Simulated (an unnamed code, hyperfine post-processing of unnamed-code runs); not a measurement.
# A contact shift by hand: 23Na in NaGdO2

A spin-polarised calculation (DFT, PBEsol+U, plane-wave PAW, default files (PAW set soft_2), collinear spin, scalar-relativistic; the unnamed code) with all Gd moments parallel (S = 3.5 each) puts a spin density ρ↑ − ρ↓ of -0.00342 e/Å³, counted along the moments, at one Na nucleus (10 Gd through links of 82 to 89° (12), 98° (4) and 180° (2)). Take g = 2, spin-only moments and Θ = 0 K (a pure Curie law); γ/2π of 23Na is 11.2688 MHz/T.

**Task.** Find the contact field, the hyperfine constant and the contact shift at 320 K and 290 K, supposing that the crystal is a paramagnet with these local moments at both.

1. A spin density ρ_s carries a moment density μB ρ_s, and the contact field is B_c = (2μ₀/3) μB ρ_s. For 1 e/Å³ that is 7.769 T, so B_c = -0.02657 T.

2. With H = A S·I summed over the ions, A = γB_c/(2πS) = 11.2688 × −0.02657 / 3.5 = -0.0855 MHz.

3. In a field B0 the paramagnet reaches only a fraction of saturation, M/M_sat = g μB (S + 1) B0 / [3 k_B (T − Θ)]. At 320 K this is 6.2973e-03 per tesla, or 7.37 % at 11.7 T.

4. The shift is that fraction of B_c over B0, so B0 drops out: δ = -0.02657 × 6.2973e-03 × 10⁶ = -167 ppm at 320 K.

5. At 290 K it scales by (320 − Θ)/(290 − Θ) = 1.103, to -185 ppm.

6. The sign says that the spin at the nucleus is opposite to the Gd moments, as where spin polarisation outweighs delocalisation. Over this level and the 2 others of the session's ladder with the same moment and an open gap (any hybrids aside), the field runs from -0.0693 to -0.0121 T. Orbital and pseudocontact parts are not included.

The run (unnamed code, SCF and fields at the nuclei, PBEsol+U, spin-polarised, NaGdO2, 8 atoms, k-mesh 7×7×7, cutoff 420 eV) took 14 s on 4 threads of Arm Neoverse V1, shared host.

[Hosts, paths, dates, database ids (printed as entryN), source tags and the programs' standing remarks are cut or masked in the printed files.]
